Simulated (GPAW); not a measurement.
An input for GPAW 26.7.0 (ZnWO4 (P2/c)):

```python
import json
import numpy as np
from gpaw.mpi import world
from gpaw.response.g0w0 import G0W0

gw = G0W0('full.gpw',
    filename='gw',
    kpts=[0, 3],
    bands=(48, 52),
    ecut=30,
    nbands=58,
    integrate_gamma='WS',
    ppa=True,
    xc='rALDA',
    fxc_mode='GWG')
gw.calculate()
res = {mode: {k: v for k, v in r.items() if k != 'sigma_eskwn'}
       for mode, r in gw.all_results.items()}

if world.rank == 0:
    with open('result.json', 'w') as f:
        json.dump(res, f, default=lambda x: x.tolist())
```

```sh
mpirun -n 4 gpaw python run.py
```

The stored states that it reads are on a 4×2×4 mesh. Symmetry: P2/c, No. 13, monoclinic system. The conventional cell has a = 4.699 Å, b = 5.729 Å, c = 4.937 Å, α = 90.00°, β = 90.61°, γ = 90.00°. Zn has 6 O at 2.03 to 2.23 Å nearest. Nearest to W lie 6 O at 1.80 to 2.14 Å. Nearest to O lie 2 W at 1.92 to 2.14 Å and 1 Zn at 2.03 Å. Nearest to O lie 1 W at 1.80 Å and 2 Zn at 2.09 to 2.23 Å. Farther neighbours and most contacts between anions are not listed.

Question: How long will it take on 4 MPI ranks of Intel Xeon 6975P-C (Granite Rapids), shared host, and how much memory?

It took 90 s; on shared hardware allow 45 s to 3 min. Peak host memory was 3.1 GiB.

The screening grows as filled bands × empty bands × pairs of k points, times the square of the screening basis for the matrix.

[Paths, hosts, dates, memory and timing lines, banners, echoed tables and standing remarks are left out of the program output.]

[Logs are printed without paths, hosts, clocks, repeated set-up lines and the standing remarks that a program may print on its own settings, such as how far it seeks lower states.]

[Runs of the session that timed out or met a known fault of the program may be left out.]

[Hosts, paths, dates, database ids (printed as entryN), source tags and the programs' standing remarks are cut or masked in the printed files.]
